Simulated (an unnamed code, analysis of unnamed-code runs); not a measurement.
# V_Na-I_F in NaF (Fm-3m), charge −1, part 2 of 2

How does the lattice of NaF (Fm-3m) respond to V_Na-I_F at charge −1, and which states lie at the filling edge? The model is a cell of 54 host atoms with 1 site emptied and 1 I put on a site of the host.

unnamed code; plane-wave PAW DFT, PBEsol; relaxation and single points of a defect supercell at fixed charge in a uniform background.

So far: Starting point; Geometry, PBEsol.

### 3. Levels and charges at this geometry

Level of this step: plane-wave PAW DFT, PBEsol; single point of a charged defect supercell on the structure relaxed with PBEsol; PAW set soft_1 (unnamed code).

This run also reports how far each state near the gap is spread.

Input file qm1.point/input.yaml:

```yaml
crystal:
  checkpoint: "../qm1.relax_smeared.run"
  host: checkpoint
total_charge: -1
basis:
  ecutwfc: 420
  xc_grid: 2
hamiltonian:
  xc: pbesol
  pseudopotentials: { kind: paw, paw: { folder: soft_1 }, xc_functional: pbe }
kpoints:
  mp_grid: { grid: [1, 1, 1] }
scf:
  occupations: { method: fermi_dirac, width: 0.01 }
  max_iter: 100
output:
  forces: true
  eigenvalues: true
  charged_corrections:
    epsilon: 1.89
    static_epsilon: 5.29
    defect_position: [0.583333, 0.583333, 0.416667]
  eigenstates: { localisation: true }
  populations: true
  band_densities: [{ bands: [v1, v1] }, { bands: [c1, c1] }]
  write_density: true
  write_potential: true
  volumetric_format: npy
  elf: true
checkpoint:
  read: "../qm1.relax_smeared.run"
  write: "../qm1.point.run"
  compress: false
  write_wavefunctions: false
  write_every: 100000
```

Launch:

```
> dft run input.yaml --threads 4 --pin off --max-ram 7536MiB --backend cpu --events-out ev --progress --plain --runs-dir out
```

Numbers of over 12 decimals in the logs are rounded to 6 here.

The log of the run:

```text
[...]
Warning: at least one further symmetry operation maps every atom of the structure, as the run holds it, onto an atom to within 2.46e-5 (fractional), and is not used: no operation is sought that the atoms, as the run holds them, miss by more than 2.00e-5, [...]
crystal.checkpoint: the structure is that of <dir>, a `relax` run, at its step 7: its result, under pbesol at a charge of -1 e; 53 atoms read, 0 with a starting moment; crystal.structure_sha256 for this input is
[...]
Crystal: 53 atoms, lattice volume = 669.009 Å³
Basis set: ecut = 420 eV, 13107 PW (Γ), exchange–correlation on 144×144×144 points (8 copies of the dense FFT grid, shifted against one another)
Bands: 270, of which v1, the nominal top of the filled ones, is band 217 counted from 1 (216 counted from 0)
Symmetry: 1 space group operations
[...]
k-points: 1
[...]
Stability of the state it starts from, as read at its close in the unpolarized treatment: not read negative (Ritz values of 1 − χ₀K, real part plus size of imaginary part, from 1.1 to 1.3, by its mixing steps under no symmetry)
[...]
SCF iter   1: F=—  HF=-66677.486018 eV  |F-HF|=—  |Δ(HF+E_count)|=         —  Δρ=1.93e-6  dr2=1.37e-8  ethr=1.00e-11  ⟨swp⟩=5.0  Hψ=668  notcnv=0
[...]
SCF iter   2: F=-66677.486018 eV  HF=-66677.486018 eV  |F-HF|=6.98e-10  |Δ(HF+E_count)|=   1.14e-9  Δρ=6.56e-7  dr2=1.81e-9  ethr=3.17e-12  ⟨swp⟩=7.0  Hψ=1406  notcnv=0
SCF 1 converged in 2 iterations: F = -66677.486018 eV  dr2 = 1.81e-9
[...]
SCF converged after 2 iterations
Free energy (F): -66677.486018 eV
[...]
Internal energy: -66677.486018 eV  (E = F + TS)
E sigma→0 (E₀):  -66677.486018 eV
Fermi energy:    5.461166 eV
[...]
--- Forces (eV/Å), atoms counted from 1 ---
  atom   1  Na    -0.00005536     0.00005799    -0.00127899
  atom   2  F      0.00019463     0.00020865    -0.00078756
  [... 25 atoms left out ...]
  atom  28  I      0.00021895    -0.00029904     0.00409420
  atom  29  Na    -0.00001232    -0.00001056    -0.00103900
  [... 2 atoms left out ...]
  atom  32  F      0.00005489     0.00354158    -0.00245701
  atom  33  Na     0.00008934    -0.00157467    -0.00064337
  atom  34  F     -0.00360918    -0.00010863    -0.00231686
  atom  35  Na     0.00169964    -0.00005562    -0.00078973
  [... 8 atoms left out ...]
  atom  44  F      0.00324484    -0.00017577    -0.00223700
  atom  45  Na    -0.00160288    -0.00010979    -0.00079448
  atom  46  F      0.00011322    -0.00335170    -0.00204657
  atom  47  Na     0.00011301     0.00173472    -0.00076257
  [... 6 atoms left out ...]
  max |Σ_I F_I| component: 2.84e-5 eV/Å
--- Charged-cell corrections in eV (Makov–Payne, q = -1.000 e, ε = 1.890 of the electrons, 5.290 with the ions) ---
[...]
E_corr1          = +1.258024  (monopole, q²α_M/2εL)
  F Makov-Payne    = n/a  (the rows are of the electrons' constant alone; dft place-levels tells what screens the charge)
[...]
--- Band table (eV) ---
[...]
--- Löwdin populations: 53 sites ---
  site symbol       q [e]
     0     Na      8.2174
     1      F      7.7436
  [... 25 atoms left out ...]
    27      I     17.4175
    28     Na      8.2528
  [... 2 atoms left out ...]
    31      F      7.7558
    32     Na      8.2575
    33      F      7.7558
    34     Na      8.2575
  [... 8 atoms left out ...]
    43      F      7.7558
    44     Na      8.2575
    45      F      7.7558
    46     Na      8.2575
  [... 6 atoms left out ...]
  spilling = 0.002944 (of n_electrons = 434.000000)
--- Band densities, each state counted as filled ---
  window                                       electrons  max residual (eV)  cut levels
  bands: [v1, v1]                               2.000000             2.3e-9           1
  bands: [c1, c1]                               2.000000             1.9e-5           0
```

Elapsed: 3.4 s, on 4 threads of Arm Neoverse V2, shared host; peak memory 0.87 GiB; 12 s of CPU time.

States next to the filling edge at the first k-point, on the run's own zero (eigenstates.tsv). The participation number counts the atoms that a state is spread over, of 53; bands count from 0.

```tsv
spin	band	energy (eV)	occupation	participation	largest share on	share
both	211	1.348	2.00	8.2	F32	0.20
both	212	1.348	2.00	8.2	F34	0.20
both	213	1.402	2.00	6.5	F32	0.19
both	214	3.306	2.00	2.4	I28	0.64
both	215	3.422	2.00	2.7	I28	0.59
both	216	3.422	2.00	2.7	I28	0.59
both	217	7.493	0.00	52.1	Na29	0.03
both	218	10.061	0.00	35.7	F10	0.06
both	219	10.062	0.00	35.7	F12	0.06
both	220	10.081	0.00	30.7	F16	0.06
both	221	10.292	0.00	28.9	F8	0.05
```

Under PBEsol at the zone centre alone, the highest filled state is spread over 3 of 53 atoms, and the lowest empty one, 4.07 eV above it, is spread over 52 of 53 atoms.

Valence electrons by atom (Löwdin), nearest atoms first, with the excess over far atoms of the same element, which can also hold differences between inequivalent host sites (the log counts sites from 0):

```tsv
atom	distance from the centre (Å)	electrons	excess
I28	0.23	17.418	-
Na35	2.85	8.257	0.040
Na33	2.85	8.257	0.040
Na47	2.85	8.257	0.040
Na45	2.86	8.257	0.040
F34	2.91	7.756	0.011
F32	2.92	7.756	0.011
F46	2.92	7.756	0.011
```

Smooth density of the highest filled band in the ac plane at fractional y = 0.583, through the centre, with atoms of I within 0.45 Å of it.

Ten even steps from '0' (0.00 Å⁻³) to '9' (0.23 Å⁻³), each cell a mean:
```
0000000000000000000000000000
0000000000000000000000000000
0000000000000000000000000000
0000000000000000000000000000
0000000000000000000000000000
0000000000000000000000000000
0000000000000000000000000000
0000000000000000000000000000
0000000000001100000000000000
0000000000012222100000000000
0000000000013565310000000000
0000000000013456641000000000
0000000000013349743100000000
0000000000013459602100000000
0000000000002458600100000000
0000000000001256531100000000
0000000000000024543100000000
0000000000000001221100000000
0000000000000000000000000000
0000000000000000000000000000
0000000000000000000000000000
0000000000000000000000000000
0000000000000000000000000000
0000000000000000000000000000
```
Columns run along a (9.8 Å), rows up along c (9.8 Å). Atoms in or near the plane, at fractional coordinates: I at (0.57, 0.43).

Smooth density of the lowest empty band in the ac plane at fractional y = 0.583, through the centre, with atoms of I within 0.45 Å of it.

Values in units of 1e-3 Å⁻³, 13 rows by 16 columns, each cell a mean:
```
 2.7  3.1  4.9  5.8  5.5  3.6  1.9  2.9  4.3  4.8  4.3  2.7  2.6  3.4  3.7  3.5
 3.2  1.4  2.0  4.4  5.5  4.2  1.5  0.9  2.8  4.7  4.5  2.5  1.1  2.1  4.0  4.5
 3.4  1.1  0.3  1.2  3.3  3.5  1.9  0.3  0.8  3.0  3.8  2.7  0.5  0.3  2.3  3.8
 1.6  2.5  1.8  1.5  2.3  2.0  2.0  1.7  1.5  2.2  1.6  1.7  2.2  1.7  2.3  2.3
 2.4  2.7  4.2  4.2  3.7  2.6  1.3  1.1  1.4  2.2  2.0  1.1  2.2  3.5  4.1  4.1
 3.4  2.0  2.7  4.2  4.3  2.5  0.4  1.0  1.2  0.7  1.6  1.8  1.5  2.1  3.6  4.4
 3.1  0.8  0.3  1.6  3.4  2.5  0.4  5.8  4.7  2.1  0.6  1.2  1.0  0.6  1.6  3.2
 1.8  2.4  1.2  1.1  2.3  2.3  0.8  3.0  3.2 -0.6  1.5  0.7  1.7  1.6  1.6  1.4
 1.2  2.8  4.5  4.4  3.7  2.3  1.6  0.7  1.8  2.5  1.1  0.6  2.1  3.1  3.4  2.6
 2.9  2.4  4.1  5.7  5.7  4.0  2.3  1.8  1.2  0.7  0.5  0.9  2.0  3.2  4.1  4.1
 2.8  0.7  0.9  3.2  5.1  4.1  1.5  0.6  1.5  2.2  2.0  1.6  1.3  1.9  3.3  4.0
 2.3  1.4  0.4  1.1  2.9  2.9  1.8  0.4  0.7  2.1  1.8  1.7  1.1  0.6  1.5  2.1
 0.9  2.6  3.3  3.2  3.2  1.5  1.4  2.4  2.5  3.2  2.0  0.9  1.9  1.7  1.7  1.5
```
Columns run along a (9.8 Å), rows up along c (9.8 Å). Atoms in or near the plane, at fractional coordinates: I at (0.57, 0.43).

Valence density in the ac plane at fractional y = 0.583, through the centre, with atoms of I within 0.45 Å of it. It is the smooth field of the valence electrons, not physical close to the nuclei.

Values in e/Å³, 13 rows by 16 columns, each cell a mean:
```
 0  0  0  0  0  0  0  0  0  0  0  0  0  0  0  0
 0  0  0  0  0  0  0  0  0  0  0  0  0  0  0  0
 0  0  1  0  0  0  0  1  0  0  0  0  1  1  0  0
 1  0  0  0  0  0  0  0  0  0  0  0  0  0  0  0
 0  0  0  0  0  0  0  0  0  0  0  1  0  0  0  0
 0  0  0  0  0  0  0  0  0  0  0  0  0  0  0  0
 0  1  1  0  0  0  0  1  5  3  0  0  0  0  0  0
 0  0  1  0  0  0  0  1  7 11  2  0  0  0  0  0
 1  0  0  0  0  0  0  0  1  2  1  0  0  0  0  0
 0  0  0  0  0  0  0  0  0  0  0  0  0  0  0  0
 0  1  1  0  0  0  0  1  0  0  0  0  0  0  0  0
 0  0  1  0  0  0  0  1  0  0  0  0  0  0  0  0
 1  0  0  0  0  1  0  0  0  0  0  1  0  0  0  0
```
Columns run along a (9.8 Å), rows up along c (9.8 Å). Atoms in or near the plane, at fractional coordinates: I at (0.57, 0.43).

From the caveats of place-levels on the PBEsol run of this state at the zone centre alone, each cut to its opening words:

- charge −1: its only k-point is the zone centre, where a defect's energies can be off by tenths of an eV or more
- charge −1: its alignment with the host at atomic sites is doubtful: the cell is too small to show whether the defect's potential has decayed: take a larger one
- charge −1: the far atoms show a dipole or second moment of the defect's charge, for which the correction takes or leaves out 2.054 eV: further moments aren't read, and [...]

### 4. What came out

- charge: −1
- total moment: none, the run has no spin polarisation
- energy gained in the first finished relaxation of this state as set up: 4.62 eV, from the randomly displaced start
- largest displacement from the ideal sites: 0.93 Å
- atoms nearest to the centre: I 0.23, Na 2.85, Na 2.85, Na 2.85, Na 2.86, F 2.91, F 2.92, F 2.92, F 2.92 Å
- correction by place-levels, image charge and alignment (PBEsol): 0.06 eV
- highest filled state at the first k-point: spread over 3 of 53 atoms
- lowest empty state at the first k-point: 4.07 eV above it, spread over 52 of 53 atoms

At charge −1 the cell relaxes by 4.62 eV from its start (a figure that depends in part on that start) in its first finished relaxation; after the last one (PBEsol) atoms stand up to 0.93 Å from the ideal sites; at the first k-point the highest filled state is spread over 3 of 53 atoms and the lowest empty one lies 4.07 eV above it. place-levels (PBEsol) holds charge −1 at 0 μB (lowest) and 2 μB (3.80 eV over the lowest), and puts (−1/−2) at 6.27 eV (with band filling) above the valence top, with a gap of 6.20 eV. The energy fell by 4.616 eV from the randomly displaced start; against the sites as typed, I28 ends farthest off, by 0.93 Å, once the mean shift is taken out. Against a neutral run at the same places, place-levels reads the difference in charge as narrow (1.24 Å where it is widest against the cell, wide from 1.39 Å); the carrier so read can be that of either run. What this leaves open: sampling at the zone centre alone can move energies of charged and open-shell states by tenths of an eV or more in cells of this size; PBEsol makes the gap too small and tends to spread out bound carriers; spin–orbit coupling, which can matter with heavy atoms, is left out.

[Logs are printed without paths, hosts, clocks, repeated set-up lines and the standing remarks that a program may print on its own settings, such as how far it seeks lower states.]

[Hosts, paths, dates, database ids (printed as entryN), source tags and the programs' standing remarks are cut or masked in the printed files.]

[A defect's name tells the site on which it was built; relaxed atoms can leave that site.]

[For some hosts the program warned that the k-mesh of the response run may be too coarse for force constants and the static dielectric constant; such warnings are not shown here.]
